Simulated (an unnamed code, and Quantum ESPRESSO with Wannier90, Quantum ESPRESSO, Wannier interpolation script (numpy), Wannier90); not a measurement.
# Do two codes agree on the Hall response of FeB?

The same cell of FeB goes through two programs. Which numbers are robust?

Program: unnamed code, and Quantum ESPRESSO with Wannier90. Level of theory: PBE, plane waves, spinors with spin–orbit coupling; Wannier interpolation. Results are calculated unless marked as measured.

**1. The starting structure**

Symmetry: Cmcm, No. 63, orthorhombic system. The conventional cell has a = 2.905 Å, b = 7.584 Å, c = 2.921 Å, α = 90.00°, β = 90.00°, γ = 90.00°. Nearest to Fe lie 7 B at 2.15 to 2.18 Å. B has 2 B at 1.78 Å and 7 Fe at 2.15 to 2.18 Å nearest. Farther neighbours are not listed.

As a file:

```cif
data_structure
_symmetry_space_group_name_H-M 'P 1'
_symmetry_Int_Tables_number 1
_cell_length_a 4.0606
_cell_length_b 4.0606
_cell_length_c 2.9208
_cell_angle_alpha 90.000
_cell_angle_beta 90.000
_cell_angle_gamma 138.082
_cell_volume 32.17
loop_
_atom_site_label
_atom_site_type_symbol
_atom_site_fract_x
_atom_site_fract_y
_atom_site_fract_z
_atom_site_occupancy
Fe1 Fe 0.85423 0.14577 0.75000 1
Fe2 Fe 0.14577 0.85423 0.25000 1
B3 B 0.56661 0.43339 0.75000 1
B4 B 0.43339 0.56661 0.25000 1
```

The cell is taken from the Materials Project. The cell comes from a database of computed structures and need not be a phase that has been made.

**2. The state with spin–orbit coupling, the unnamed code**

Anomalous and spin Hall currents need spin–orbit coupling here, so the states are spinors from the start. The run fixes the density and the energy scale for the windows of the Wannier step. With the coupling on, the direction of the moments lowers the symmetry and decides which components may be finite. A path through the zone is solved too, as a test for the model.

Starting order: parallel moments, majority spin along (0.00, 0.00, 1.00).

File input.yaml:

```yaml
crystal:
  lattice:
    - [1.45245122, -3.79189529, 0.0]
    - [1.45245122, 3.79189529, 0.0]
    - [0.0, 0.0, 2.92077102]
  atoms:
    - { symbol: Fe, position: [0.85423014, 0.14576986, 0.75], spin: 2.8, spin_axis: [0.0, 0.0, 1.0] }
    - { symbol: Fe, position: [0.14576986, 0.85423014, 0.25], spin: 2.8, spin_axis: [0.0, 0.0, 1.0] }
    - { symbol: B, position: [0.56660974, 0.43339026, 0.75] }
    - { symbol: B, position: [0.43339026, 0.56660974, 0.25] }
kpoints:
  mp_grid: { grid: [8, 8, 7] }
  band_path:
    path:
      - [0.0, 0.0, 0.0]
      - [-0.5, 0.5, 0.0]
      - [-0.2866800947, 0.7133199053, 0.0]
      - [0.2866800947, 0.2866800947, 0.0]
      - [0.0, 0.0, 0.0]
      - [0.0, 0.0, 0.5]
    npoints: 15
scf:
  occupations: { method: fermi_dirac, width: 0.05 }
  n_extra_bands: 32
  max_iter: 120
hamiltonian:
  xc: pbe
  pseudopotentials: { kind: nc_fr }
magnetization:
  noncollinear: true
  spin_orbit: true
basis:
  ecutwfc: 980.0
output:
  write_bands: true
  eigenvalues: true
checkpoint:
  write: ck
```

Started as:

```sh
$ dft run input.yaml --threads 4 --pin off --max-ram 9216MiB --backend cpu --events-out ev --progress --plain --runs-dir out
```

Numbers of over 12 decimals in the logs are rounded to 6 here.

Output:

```text
Warning: basis.ecutwfc = 980 eV is below the records' recommended 1224.512381 eV, and the density's cutoff is lower with it unless basis.ecutrho_ratio is high enough to keep the records' density cutoff: compare with a run at a higher cutoff
scf.n_extra_bands = 32 over 38 filled bands (N_el = 38.0): the run solves 70 bands
Engine: dft, aarch64-unknown-linux-gnu
Pseudopotentials: kind: nc_fr
[...]
k-point 0: bands = [... 34 lower, 17.0320, 17.3259, 17.3490, 17.6775, 17.8898, 18.2826, 18.9267, 19.2302, ... 28 higher]
  k-point 1: bands = [... 34 lower, 16.9489, 16.9728, 17.5939, 17.9248, 18.0639, 18.4147, 18.9293, 19.4267, ... 28 higher]
  k-point 2: bands = [... 34 lower, 16.9657, 17.1242, 18.0607, 18.4038, 18.5927, 18.6131, 18.9942, 19.8310, ... 28 higher]
  k-point 83: bands = [... 34 lower, 16.7064, 16.9658, 17.2139, 17.7644, 17.8219, 17.9427, 18.4561, 18.7223, ... 28 higher]
[key lines of the parts left out:]
SCF converged after 15 iterations
Magnetization: |M| = 3.2386 μB,  M = (-0.0000, +0.0000, +3.2386) μB
Free energy (F): -6981.536963 eV
Fermi energy:    18.456789 eV
```

Wall time 76 s (4 threads of Arm Neoverse V1, shared host); peak memory 1.2 GiB; 5 min of CPU time.

This step gave:

- Fermi energy: 18.46 eV
- magnetization: 3.239 μB

The run ends ferromagnetic, in the typed pattern.

The cutoff lies under the one recommended for these potentials, to save time; total energies need not be converged at it.

**3. Overlaps and projections**

Hall sums need up to millions of k-points, far too many to solve directly. Wannier functions carry the Hamiltonian from a coarse mesh to any point. States in the frozen window are kept exactly on the mesh, and the wide outer window gives the s and p orbitals states to project on.

Trial orbitals: Fe 4s, Fe 4p, Fe 3d, B 2s and B 2p (52 spinor functions). The windows are counted from the Fermi energy of the run before: outer to 48.0 eV above it, frozen to 3.0 eV.

input.yaml, the sections that differ from step 2:

```yaml
kpoints:
  mp_grid: { grid: [8, 8, 7] }
checkpoint:
  read: ck
  post_process_only: true
output:
  wannier:
    kmesh: [5, 5, 5]
    projections:
      - { species: Fe, l: s, shell: 4 }
      - { species: Fe, l: p, shell: 4 }
      - { species: Fe, l: d, shell: 3 }
      - { species: B, l: s, shell: 2 }
      - { species: B, l: p, shell: 2 }
    seedname: w
    disentanglement:
      window: [4.35, 66.46]
      frozen_window: [4.35, 21.46]
      conv_tol: 1.0e-07
      mix: 1.0
    minimise: true
    conv_tol: 1.0e-05
    max_iter: 1500
    write_tb: true
    ahc: { kmesh: [15, 15, 15], sigma_tolerance_s_per_cm: 50.0 }
# crystal, scf, hamiltonian, magnetization, basis: as in step 2
```

Output:

```text
[...]
Fe: the file doesn't list 4p, so it is added from the neutral free atom
[...]
Crystal: 4 atoms, lattice volume = 32.173 Å³
Basis set: ecut = 980 eV, 2283 PW (Γ)
Bands: 70, of which v1, the nominal top of the filled ones, is band 38 counted from 1 (37 counted from 0)
Symmetry: 4 space group operations + 4 with time reversal
[...]
k-points: 84 of 448 (time reversal used)
[...]
WARN: <dir> 364 periodic images of 364 elements of H(R) lie 4.88e-4 to 1.95e-3 Å beyond their element's nearest image, near the 9.77e-4 Å window within which an element is shared among its images; whether they share it moves the interpolated H(k) by 1.7e-3 eV (Frobenius norm, root mean square over the Brillouin zone); at the model's own mesh points H(k) does not change
[key lines of the parts left out:]
Magnetization: |M| = 3.2386 μB,  M = (+0.0000, +0.0000, +3.2386) μB
Free energy (F): -6981.536963 eV
Fermi energy:    18.456789 eV
```

It took 6.7 min on 4 threads; peak memory 1.5 GiB.

This step gave:

* gauge-invariant spread: 25.51 Å²
* total spread: 28.25 Å²
* line searches of the spread: 28
* subspace iterations: 501
* mean miss of frozen states between mesh points: 0.003463 eV

The run warns that some states missed the solver's threshold; the test on the path below shows whether that reached the model.

**4. Berry-phase sums**

Now the model is summed over the zone. Several meshes show the convergence; the finer ones use the symmetry of the state to skip equivalent points.

A script picks the subspace from the projections, lowers the spread by a short descent, and takes spin and orbital operators from the orthonormalised projections. Pairs of states closer than 0.02 eV are damped in the spin and orbital sums (the key broadening serves the optics alone). Meshes are rounded to multiples of the Wannier mesh, and the results are averaged over the point group, which imposes its zeros and equalities. The tops of the windows are set anew from the energies on the Wannier mesh. The key l_leaves_out drops the listed p shells from the orbital operator. Vectors are given as (σ_yz, σ_zx, σ_xy). The axis is that of the majority spin, which the programs print as a positive magnetization (up less down electrons); the magnetic moment of electrons points against their spin, so papers that count along it give the other sign.

File berry.in:

```
seed = w
model = projections
fermi_energy = 18.45679
temperature = 300
threads = 4
electrons = 22
moments = 0.000 0.000 1.614  0.000 -0.000 1.614  0.000 0.000 0.131  -0.000 -0.000 0.131
meshes = 15 15 15  30 30 30  45 45 45
reduce_mesh = true
outer_window = 4.35 65.46
frozen_window = 4.35 21.46
subspace_iterations = 15
spread_steps = 150
start = atomic
l_leaves_out = 3 4  # p shells of the metals
broadening = 0.05
plane = -0.0 -0.5 -0.5  0 1 0  0 0 1
plane_points = 61
node_window = 0.2
node_mesh = 10
tight_binding_limit = true
bands_file = bands.tsv
path = 0 0 0  -0.5 0.5 0  -0.28668009 0.71331991 0  0.28668009 0.28668009 0  0 0 0  0 0 0.5
check_window = 1.5
```

Started as:

```sh
$ python berry.py berry.in
```

Output:

```text
Wannier interpolation of Berry-phase quantities

 bands 114, functions 52, k-points 125 (5 5 5), neighbours 8
 states in the outer window: 88 to 97; frozen: 27 to 29
 subspace: Omega_I = 26.9760 A^2 after 15 iterations; least singular value of the projections 7.61e-02; spread descent 150 steps; share on the trial orbitals 0.9933
 total spread 35.9791 A^2
   n      centre (A)                     spread (A^2)
   1    1.1762   -2.2110    2.3555     0.8691
   2    1.3122   -2.2324    2.3049     0.8074
   3    1.7201    2.2176    0.8973     0.8650
   4    1.6622    2.1877    0.8785     0.8622
   5    1.4264   -2.4391    1.8170     0.7673
   6    1.4236   -2.4910    1.6125     0.8575
[...]
sums are averaged over 8 operations of the point group (4 with time reversal)
 Fermi level of the model for 22 electrons at 300 K: 18.4729 eV (+16 meV from the typed one)

 bands on the path within 1.5 eV of the Fermi level: miss against the run's own, r.m.s. 4.9 meV, largest 35 meV (1228 levels)
 model ready after 110 s

 anomalous Hall conductivity at the Fermi level (S/cm)
   mesh            T = 0: yz          zx          xy    |  T: yz          zx          xy       seconds   points summed
   15   15   15          0.0         0.0      -338.8  |         0.0         0.0      -394.5      11.0      3375
   30   30   30          0.0         0.0      -435.5  |         0.0         0.0      -346.1      13.3      6500
   45   45   45          0.0         0.0      -389.2  |         0.0         0.0      -336.3      30.5     15625
 mesh 15 15 15: spin Hall z:xy x:yz y:zx     -80.2     435.0      30.0; orbital    2914.3    2226.3    2276.4; Nernst   0.000   0.000  -0.535
 mesh 30 30 30: spin Hall z:xy x:yz y:zx     -62.2     494.6      96.4; orbital    2936.3    2085.4    2682.3; Nernst   0.000   0.000   1.070
 mesh 45 45 45: spin Hall z:xy x:yz y:zx     -66.2     439.9     108.4; orbital    2937.8    2047.3    2585.8; Nernst   0.000   0.000   0.542
 without the off-diagonal position elements, mesh 30 30 30, at T:         0.0         0.0      -344.9
 largest part removed by the averaging on the shifted mesh 15 15 15 (noise of model and mesh): ahc 18, shc 108, ohc 41

 at the Fermi level, T = 300 K: states below 22.000, density of states 2.426 /eV a cell
 anomalous Nernst conductivity yz zx xy (A/(m K)):     0.000     0.000     0.542
 plasma energies xx yy zz (eV):    4.937    4.734    5.757
 spin moment of the model (muB):    0.000    0.000    3.266
 orbital moment about the atoms (muB):   0.0000   0.0000   0.0579
 spin Hall conductivity ((hbar/e) S/cm); rows current, columns field
   x         0.0        0.0        0.0
             0.0        0.0      439.9
             0.0      364.4        0.0
   y         0.0        0.0     -460.2
             0.0        0.0        0.0
           108.4        0.0        0.0
   z         0.0      -66.2        0.0
            24.4        0.0        0.0
             0.0        0.0        0.0
 orbital (atom-centred) Hall conductivity ((hbar/e) S/cm); rows current, columns field
   x         0.0        0.0        0.0
             0.0        0.0     2047.3
             0.0    -1854.5        0.0
   y         0.0        0.0    -2263.6
             0.0        0.0        0.0
          2585.8        0.0        0.0
   z         0.0     2937.8        0.0
         -1664.6        0.0        0.0
             0.0        0.0        0.0
[...]
curvature map on 61 x 61 points: largest |Omega| x y z (A^2)       11.5       72.6       31.3

 touching points of neighbouring bands within 0.2 eV: 31 found (38 s; the search isn't exhaustive)
    k (fractional)              lower band  E-EF (eV)  Chern number
  -0.4101  -0.4840  -0.0005       22      -0.003 line or unresolved
  -0.4869   0.3024   0.1528       23       0.112 line or unresolved
  -0.2880   0.2874  -0.0821       24       0.154       -1
   0.3001  -0.4834   0.1554       23       0.117 line or unresolved
   0.2858  -0.2863  -0.0809       24       0.151       -1
  -0.0012  -0.4987  -0.2995       21       0.078 line or unresolved
   0.4991   0.0010  -0.3008       21       0.082 line or unresolved
   0.0003   0.4985   0.2996       21       0.078 line or unresolved
   0.4968   0.0039   0.3007       21       0.081 line or unresolved
  -0.4227  -0.3647   0.1667       23       0.057 line or unresolved
  -0.1043  -0.0995  -0.1581       22      -0.159 line or unresolved
  -0.2338   0.2254   0.0002       23      -0.008 line or unresolved
   0.2149  -0.2460   0.0002       23       0.026 line or unresolved
  -0.2328   0.4204  -0.0001       23       0.115 line or unresolved
   0.2627  -0.3825  -0.1768       23      -0.029       -1
   0.2087  -0.2535   0.0003       23       0.062 line or unresolved
   0.2261  -0.2329   0.0003       23      -0.009 line or unresolved
  -0.2437   0.2171   0.0007       23       0.016 line or unresolved
   0.2439  -0.2169   0.0006       23       0.017 line or unresolved
  -0.2281   0.2308   0.0001       23      -0.011 line or unresolved
  -0.2304   0.2285   0.0001       23      -0.011 line or unresolved
   0.4992   0.4977  -0.3756       24      -0.150 line or unresolved
  -0.2232   0.2361   0.0001       23      -0.004 line or unresolved
  -0.3008   0.4844  -0.1538       23       0.115 line or unresolved
   0.4832  -0.2997  -0.1551       23       0.116 line or unresolved
  -0.3827  -0.3839  -0.2018       22       0.068 line or unresolved
  -0.4860   0.3016  -0.1553       23       0.115 line or unresolved
   0.4885  -0.3035   0.1525       23       0.111 line or unresolved
   0.1221   0.1311  -0.1808       23       0.184 line or unresolved
   0.3642   0.4231   0.1674       23       0.059 line or unresolved
   0.2982  -0.4443   0.0001       23       0.162 line or unresolved

 done after 230 s
```

Run time: 3.8 min. Hardware: 4 threads; peak memory 1.1 GiB; 7.4 min of CPU time.

The model follows the run's bands within 1.5 eV of the Fermi energy to 4.9 meV r.m.s. and 35 meV at worst, inside the 50 and 400 meV that were set as limits.

On the meshes from coarse to fine the Hall conductivity along the spin axis at 300 K reads -394, -346 and -336 S/cm. The last step changes it by about 3 %.

On the meshes from coarse to fine the spin Hall component z:xy at 300 K reads -80, -62 and -66 (hbar/e) S/cm. The last step changes it by about 6 %.

T = 300 K, mesh [45, 45, 45]. Anomalous Hall conductivity, xy against shift of the Fermi energy, zero at the neutral filling:

```
shift of the Fermi energy (eV)  anomalous Hall conductivity, xy (S/cm)
                         -1.50                                    -815
                         -1.40                                   -1256
                         -1.30                                   -1643
                         -1.20                                   -1682
                         -1.10                                   -1121
                         -1.00                                    -566
                         -0.90                                    -372
                         -0.80                                    -378
                         -0.65                                    -486
                         -0.55                                    -496
                         -0.45                                    -441
                         -0.35                                    -256
                         -0.25                                    -256
                         -0.15                                    -191
                         -0.05                                    -299
                          0.00                                    -336
                          0.05                                    -381
                          0.15                                    -542
                          0.25                                    -567
                          0.35                                    -223
                          0.45                                    -250
                          0.55                                    -238
                          0.65                                    -352
                          0.80                                    -179
                          0.90                                   -64.4
                          1.00                                   -98.7
                          1.10                                    -146
                          1.20                                    -203
                          1.30                                    -364
                          1.40                                    -363
                          1.50                                    -122
```

T = 300 K, mesh [45, 45, 45]. Table of spin Hall conductivity, z:xy by shift of the Fermi energy, zero at the neutral filling:

```
shift of the Fermi energy (eV)  spin Hall conductivity, z:xy ((hbar/e) S/cm)
                         -1.50                                          -416
                         -1.40                                          -395
                         -1.30                                          -402
                         -1.20                                          -593
                         -1.10                                          -294
                         -1.00                                           -82
                         -0.90                                         -10.5
                         -0.80                                          20.6
                         -0.65                                          -7.7
                         -0.55                                          32.6
                         -0.45                                            64
                         -0.35                                          74.3
                         -0.25                                          19.1
                         -0.15                                           -24
                         -0.05                                         -66.8
                          0.00                                         -66.2
                          0.05                                         -55.3
                          0.15                                         -58.8
                          0.25                                         -40.6
                          0.35                                          51.6
                          0.45                                           154
                          0.55                                           162
                          0.65                                           153
                          0.80                                           124
                          0.90                                           129
                          1.00                                           196
                          1.10                                           172
                          1.20                                           178
                          1.30                                           249
                          1.40                                           286
                          1.50                                           210
```

(Continued in part 2 of 3.)

[Logs and program files are shortened in this print: banners, set-up blocks, solver, clock and traceback lines can be left out without a mark of their own.]

[Logs are printed without paths, hosts, clocks, repeated set-up lines and the standing remarks that a program may print on its own settings, such as how far it seeks lower states.]

[Hosts, paths, dates, database ids (printed as entryN), source tags and the programs' standing remarks are cut or masked in the printed files.]

[Where a cell is said to come from a database of computed structures, the database is the Materials Project.]

[Lattice constants of own cells that a recipe calls measured were typed without a cited source.]

[This study's Quantum ESPRESSO runs used version 7.5.]
